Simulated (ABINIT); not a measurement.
Planning a run of ABINIT 10.8.3 on WO3 (Pm-3m). The input:

```
acell 3*1.0 Angstrom
rprim 
  3.806204750000 0.000000000000 0.000000000000
  0.000000000000 3.806204750000 0.000000000000
  0.000000000000 0.000000000000 3.806204750000
ntypat 2
znucl 74 8
natom 4
typat 1 2 2 2
xred 
  0.000000000000 0.000000000000 0.000000000000
  0.000000000000 0.000000000000 0.500000000000
  0.000000000000 0.500000000000 0.000000000000
  0.500000000000 0.000000000000 0.000000000000
pp_dirpath "pseudos"
pseudos "W.upf, O.upf"
ecut 36
ngkpt 4 4 4
nshiftk 1
shiftk 0 0 0
kptopt 1
chksymbreak 0
istwfk *1
occopt 1
irdwfk 1
optdriver 3
nband 205
ecuteps 6.6
inclvkb 2
awtr 1
symchi 1
indata_prefix "in"
outdata_prefix "out"
tmpdata_prefix "tmp"
```

```sh
OMP_NUM_THREADS=1 mpirun -n 4 abinit run.abi > log
```

Estimate wall time and host memory on 4 MPI ranks of Arm Neoverse V1, shared host.

It took 2.2 min; on shared hardware allow 67 s to 4.5 min. Peak host memory was 1.4 GiB.

[Paths, hosts, dates, memory and timing lines, banners, echoed tables and standing remarks are left out of the program output.]

[Logs are printed without paths, hosts, clocks, repeated set-up lines and the standing remarks that a program may print on its own settings, such as how far it seeks lower states.]

[Runs of the session that timed out or met a known fault of the program may be left out.]

[Hosts, paths, dates, database ids (printed as entryN), source tags and the programs' standing remarks are cut or masked in the printed files.]

[G0W0 gaps are taken among the corrected bands and points alone; a level outside them can change the order at an edge.]

[Where the unnamed code stands beside ABINIT at settings called matched, ABINIT's density can come from a denser mesh and the files from another edition; pairs whose starting gaps differed by over 0.03 eV were left out, so agreement reads better than it is.]
